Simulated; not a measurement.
## KZnF3 (Pm-3m): V_K, q = 0

One charge state (0) of a vacancy in KZnF3 (Pm-3m), run in a cell of 40 host atoms with 1 K taken out.

Calculated with an electronic-structure code; plane-wave PAW DFT, PBEsol; relaxation and single points of a defect supercell.

**1. The starting structure**

The cell holds 39 atoms: 7 K, 8 Zn and 24 F. Its edges and angles: a = 8.104 Å, b = 8.104 Å, c = 8.104 Å, α = 90.0°, β = 90.0°, γ = 90.0°. It derives from KZnF3 (space group Pm-3m). Nearest the centre at fractional (0.500, 0.500, 0.500): F14 at 2.87 Å, F10 at 2.87 Å, F19 at 2.87 Å, F30 at 2.87 Å, F28 at 2.87 Å, F23 at 2.87 Å, F20 at 2.87 Å, F33 at 2.87 Å.

As a file:

```xyz
39
Lattice="8.1038 0.0000 0.0000 0.0000 8.1038 0.0000 0.0000 0.0000 8.1038" Properties=species:S:1:pos:R:3 pbc="T T T"
K     0.0000    0.0000    0.0000
Zn    2.0260    2.0260    2.0260
F     0.0000    2.0260    2.0260
F     2.0260    0.0000    2.0260
F     2.0260    2.0260    0.0000
K     0.0000    0.0000    4.0519
Zn    2.0260    2.0260    6.0779
F     0.0000    2.0260    6.0779
F     2.0260    0.0000    6.0779
F     2.0260    2.0260    4.0519
K     0.0000    4.0519    0.0000
Zn    2.0260    6.0779    2.0260
F     0.0000    6.0779    2.0260
F     2.0260    4.0519    2.0260
F     2.0260    6.0779    0.0000
K     0.0000    4.0519    4.0519
Zn    2.0260    6.0779    6.0779
F     0.0000    6.0779    6.0779
F     2.0260    4.0519    6.0779
F     2.0260    6.0779    4.0519
K     4.0519    0.0000    0.0000
Zn    6.0779    2.0260    2.0260
F     4.0519    2.0260    2.0260
F     6.0779    0.0000    2.0260
F     6.0779    2.0260    0.0000
K     4.0519    0.0000    4.0519
Zn    6.0779    2.0260    6.0779
F     4.0519    2.0260    6.0779
F     6.0779    0.0000    6.0779
F     6.0779    2.0260    4.0519
K     4.0519    4.0519    0.0000
Zn    6.0779    6.0779    2.0260
F     4.0519    6.0779    2.0260
F     6.0779    4.0519    2.0260
F     6.0779    6.0779    0.0000
Zn    6.0779    6.0779    6.0779
F     4.0519    6.0779    6.0779
F     6.0779    4.0519    6.0779
F     6.0779    6.0779    4.0519
```

Known beforehand: the electronic dielectric constant, 2.43, and the static one, 9.94, computed on the host (DFPT, PBEsol).

The cell's shortest repeat is 8.1 Å.

Spin is on, and the cell's moment is fixed at 1 μB.

**2. Relaxation, PBEsol**

Random displacements of about 0.05 Å break the site symmetry at the start, so that the relaxation can reach a distorted minimum if there is one. Forces are taken at the zone centre alone. The electron count is odd, so at least one spin is unpaired; this run locks the moment at 1 μB.

q0_M1.relax/input.yaml reads:

```yaml
crystal:
  lattice:
    - [4.0519145, 0.0, 0.0]
    - [0.0, 4.0519145, 0.0]
    - [0.0, 0.0, 4.0519145]
  atoms:
    - { symbol: K, position: [0.0, 0.0, 0.0] }
    - { symbol: Zn, position: [0.5, 0.5, 0.5] }
    - { symbol: F, position: [0.0, 0.5, 0.5] }
    - { symbol: F, position: [0.5, 0.0, 0.5] }
    - { symbol: F, position: [0.5, 0.5, 0.0] }
  supercell: [2, 2, 2]
  defects: [{ vacancy: 35 }]
basis:
  ecutwfc: 420
  xc_grid: 2
hamiltonian:
  xc: pbesol
kpoints:
  mp_grid: { grid: [1, 1, 1] }
magnetization:
  spin_polarized: true
  initial_magnetization: 1
  spin_locking: { lock_magnetization: hard }
scf:
  occupations: { method: fixed }
  max_iter: 60
output:
  forces: true
  charged_corrections: { epsilon: 2.43, static_epsilon: 9.94 }
relax:
  f_tol: 0.02
  max_steps: 80
  random_displacement: { amplitude: 0.05, seed: 5016 }
checkpoint:
  write: "../q0_M1.relax.run"
  compress: false
  write_wavefunctions: true
  write_every: 100000
```

On the command line:

```console
$ dft run input.yaml --threads 2 --pin off --max-ram 3768MiB --backend cpu --events-out ev --progress --plain --runs-dir out
```

Numbers of over 12 decimals in the logs are rounded to 6 here.

What it wrote:

```text
[... repeated set-up lines and file paths are left out, and long positions are rounded to six places ...]
Engine: dft, aarch64-unknown-linux-gnu
Pseudopotentials: kind: paw
Pseudopotential: K, paw, valence charge 9, recommended cutoff 420 eV (normal), K.paw
Pseudopotential: Zn, paw, valence charge 12, recommended cutoff 420 eV (normal), Zn.paw
Pseudopotential: F, paw, valence charge 7, recommended cutoff 420 eV (normal), F.paw
Functional definition: PBEsol
  exchange = pbesol_x
  correlation = pbesol_c
Crystal: 39 atoms, lattice volume = 532.195 Å³
Basis set: ecut = 420 eV, 10395 PW (Γ), exchange–correlation on 120×120×120 points (8 copies of the dense FFT grid, shifted against one another)
Bands: 203, of which v1, the nominal top of the filled ones, is band 164 counted from 1 (163 counted from 0)
Symmetry: 1 space group operations
k-points: 1
Non-local potential: K, projectors of the file, l = 0: 3, l = 1: 2, l = 2: 2
Non-local potential: Zn, projectors of the file, l = 0: 2, l = 1: 2, l = 2: 3, l = 3: 1
Non-local potential: F, projectors of the file, l = 0: 2, l = 1: 2, l = 2: 1
PAW form: soft (Blöchl's): semilocal exchange-correlation on the pseudo side does not see the compensation charge
PAW frozen core: K, regenerated for the run's functional, and the local potential with it (the file was generated under x = pbe(κ = 0.804, μ = 0.219515), c = pbe(β = 0.066725))
PAW frozen core: Zn, regenerated for the run's functional, and the local potential with it (the file was generated under x = pbe(κ = 0.804, μ = 0.219515), c = pbe(β = 0.066725))
PAW frozen core: F, regenerated for the run's functional, and the local potential with it (the file was generated under x = pbe(κ = 0.804, μ = 0.219515), c = pbe(β = 0.066725))
PAW one-centre angular grid: K, 110 points (default); XC on 64 Gauss nodes
PAW one-centre angular grid: Zn, 590 points (default); XC on 64 Gauss nodes
PAW one-centre angular grid: F, 110 points (default); XC on 64 Gauss nodes
Initial density: superposition of atomic densities (chi_scale 0.1, normalization cell, long waves kept (reshape's long-wave potential 0.32 eV rms))
Starting moments: Σ|m| = 1 μB on 39 of 39 sites
Initial wavefunctions: pseudopotential atomic-orbital guess
Functional: x = pbesol(κ = 0.804, μ = 0.123457), c = pbesol(β = 0.046)
SCF iter   1: F=—  HF=-56146.766655 eV  |F-HF|=—  |Δ(HF+E_count)|=         —  Δρ=9.59e-2 (↑8.99e-2 ↓9.59e-2)  dr2=1.39e2  dr2_m=5.38e-1  M=1.000 μB ∫|m|=1.070 μB  β_m=0.30  ethr=3.10e-3  ⟨swp⟩=5.0  Hψ=1352  notcnv=0  defer=70
preconditioner: auto → Resta (q_TF=auto, 2.516 Å⁻¹)  ε∞=4.2  [insulator: Δε(μ)=0.094 eV  Ē_g=16.004 eV  n_scr=146 (ndim 8)  ℏωp=28.5 eV  f_vac=0.046  ε∞_Penn≈4.2]
spin=Collinear: Resta preconditioning applied to the charge; magnetization (m = ρ↑ − ρ↓) channel mixes plain (no charge-response kernel on spin).
[...]
SCF iter   7: F=—  HF=-56099.520301 eV  |F-HF|=—  |Δ(HF+E_count)|=   3.05e-2  Δρ=1.47e-2 (↑2.79e-3 ↓1.47e-2)  dr2=1.56e0  dr2_m=2.47e-1  M=1.000 μB ∫|m|=1.175 μB  β_m=0.43  ethr=3.52e-4  ⟨swp⟩=3.0  Hψ=539  notcnv=0  defer=74
SCF iter   8: F=—  HF=-56099.464871 eV  |F-HF|=—  |Δ(HF+E_count)|=   5.54e-2  Δρ=9.67e-3 (↑3.01e-3 ↓9.67e-3)  dr2=6.60e-1  dr2_m=7.71e-2  M=1.000 μB ∫|m|=1.143 μB  β_m=0.36  ethr=3.52e-4  ⟨swp⟩=3.5  Hψ=455  notcnv=0  defer=74
SCF iter   9: F=—  HF=-56099.422748 eV  |F-HF|=—  |Δ(HF+E_count)|=   4.21e-2  Δρ=1.28e-2 (↑1.58e-3 ↓1.28e-2)  dr2=1.09e0  dr2_m=1.85e-1  M=1.000 μB ∫|m|=1.159 μB  β_m=0.31  ethr=2.02e-4  ⟨swp⟩=2.0  Hψ=391  notcnv=0  defer=75
SCF iter  10: F=—  HF=-56099.418326 eV  |F-HF|=—  |Δ(HF+E_count)|=   4.42e-3  Δρ=1.36e-2 (↑1.08e-3 ↓1.36e-2)  dr2=1.25e0  dr2_m=2.20e-1  M=1.000 μB ∫|m|=1.178 μB  β_m=0.26  ethr=2.02e-4  ⟨swp⟩=2.5  Hψ=340  notcnv=0  defer=75
[...]
SCF iter  51: F=—  HF=-56099.363723 eV  |F-HF|=—  |Δ(HF+E_count)|=   2.11e-3  Δρ=8.31e-3 (↑2.28e-4 ↓8.31e-3)  dr2=4.48e-1  dr2_m=8.43e-2  M=1.000 μB ∫|m|=1.142 μB  β_m=0.01  ethr=2.92e-5  ⟨swp⟩=1.0  Hψ=336  notcnv=0  defer=70
SCF iter  52: F=—  HF=-56099.362762 eV  |F-HF|=—  |Δ(HF+E_count)|=   9.61e-4  Δρ=7.41e-3 (↑2.30e-4 ↓7.41e-3)  dr2=3.42e-1  dr2_m=6.73e-2  M=1.000 μB ∫|m|=1.147 μB  β_m=0.01  ethr=2.92e-5  ⟨swp⟩=1.0  Hψ=336  notcnv=0  defer=70
SCF iter  53: F=—  HF=-56099.363753 eV  |F-HF|=—  |Δ(HF+E_count)|=   9.91e-4  Δρ=8.62e-3 (↑2.57e-4 ↓8.62e-3)  dr2=4.98e-1  dr2_m=8.98e-2  M=1.000 μB ∫|m|=1.139 μB  β_m=0.00  ethr=2.92e-5  ⟨swp⟩=1.0  Hψ=336  notcnv=0  defer=70
SCF iter  54: F=-56099.057974 eV  HF=-56099.363038 eV  |F-HF|=3.05e-1  |Δ(HF+E_count)|=   7.15e-4  Δρ=7.30e-3 (↑2.38e-4 ↓7.30e-3)  dr2=3.30e-1  dr2_m=6.53e-2  M=1.000 μB ∫|m|=1.156 μB  β_m=0.00  ethr=2.92e-5  ⟨swp⟩=1.0  Hψ=336  notcnv=0  defer=70
SCF iter  55: F=-56099.055247 eV  HF=-56099.363482 eV  |F-HF|=3.08e-1  |Δ(HF+E_count)|=   4.44e-4  Δρ=7.34e-3 (↑2.38e-4 ↓7.34e-3)  dr2=3.34e-1  dr2_m=6.59e-2  M=1.000 μB ∫|m|=1.155 μB  β_m=0.01  ethr=2.92e-5  ⟨swp⟩=1.0  Hψ=336  notcnv=0  defer=70
SCF iter  56: F=-56098.875386 eV  HF=-56099.363352 eV  |F-HF|=4.88e-1  |Δ(HF+E_count)|=   1.30e-4  Δρ=8.82e-3 (↑2.46e-4 ↓8.82e-3)  dr2=5.23e-1  dr2_m=9.45e-2  M=1.000 μB ∫|m|=1.141 μB  β_m=0.02  ethr=2.92e-5  ⟨swp⟩=1.0  Hψ=336  notcnv=0  defer=70
SCF iter  57: F=-56098.874158 eV  HF=-56099.365763 eV  |F-HF|=4.92e-1  |Δ(HF+E_count)|=   2.41e-3  Δρ=8.99e-3 (↑2.57e-4 ↓8.99e-3)  dr2=5.27e-1  dr2_m=9.76e-2  M=1.000 μB ∫|m|=1.146 μB  β_m=0.07  ethr=2.92e-5  ⟨swp⟩=1.0  Hψ=336  notcnv=0  defer=70
SCF iter  58: F=-56098.663741 eV  HF=-56099.364827 eV  |F-HF|=7.01e-1  |Δ(HF+E_count)|=   9.36e-4  Δρ=1.07e-2 (↑2.39e-4 ↓1.07e-2)  dr2=7.50e-1  dr2_m=1.38e-1  M=1.000 μB ∫|m|=1.149 μB  β_m=0.11  ethr=2.92e-5  ⟨swp⟩=1.0  Hψ=750  notcnv=0
SCF iter  59: F=-56098.405633 eV  HF=-56099.372757 eV  |F-HF|=9.67e-1  |Δ(HF+E_count)|=   7.93e-3  Δρ=1.22e-2 (↑2.64e-4 ↓1.22e-2)  dr2=1.03e0  dr2_m=1.78e-1  M=1.000 μB ∫|m|=1.170 μB  β_m=0.09  ethr=2.92e-5  ⟨swp⟩=1.0  Hψ=750  notcnv=0
SCF iter  60: F=-56098.550247 eV  HF=-56099.367371 eV  |F-HF|=8.17e-1  |Δ(HF+E_count)|=   5.39e-3  Δρ=1.12e-2 (↑2.60e-4 ↓1.12e-2)  dr2=8.70e-1  dr2_m=1.53e-1  M=1.000 μB ∫|m|=1.160 μB  β_m=0.03  ethr=2.92e-5  ⟨swp⟩=1.0  Hψ=750  notcnv=0
Error: did not converge after 60 iterations: dr2 = 8.70e-1 (threshold 1.00e-5), under the density mixer `msr1`, which `scf.mixing.algorithm: auto` chose by the deck's other keys (a typed `msr1` with `scf.mixing.negative_modes: turned` turns such directions [...]
```

The job ended after 39 s (2 threads of Arm Neoverse V2, shared host; peak memory 0.85 GiB).

Residual by cycle:

cycle, log10 residual and a bar from the least value:
```
        1        2.1 ##############################
        6        0.1 ##########
       12       -0.3 #######
       17       -0.3 #######
       22       -0.2 ########
       28       -0.3 #######
       33       -0.3 #######
       39       -0.3 #######
       44       -1.0 
       49       -0.4 ######
       55       -0.5 #####
       60       -0.1 #########
```

The run stopped without converging, so none of its numbers is a property of the system.

After 60 cycles the residual stands at 0.87, against 0.57 at cycle 31 and a least value of 0.096. The cap of 60 cycles in the input ended the loop.

The program's message: “Error: did not converge after 60 iterations: dr2 = 8.70e-1 (threshold 1.00e-5), under the density mixer `msr1`, which `scf.mixing.algorithm: auto` chose by the deck's other keys (a typed `msr1` with ` …”

[end of part 1 of 3]

[Logs are printed without paths, hosts, clocks, repeated set-up lines and the standing remarks that a program may print on its own settings, such as how far it seeks lower states.]

[Hosts, paths, dates, database ids (printed as entryN), source tags and the programs' standing remarks are cut or masked in the printed files.]

[A defect's name tells the site on which it was built; relaxed atoms can leave that site.]

[For some hosts the program warned that the k-mesh of the response run may be too coarse for force constants and the static dielectric constant; such warnings are not shown here.]
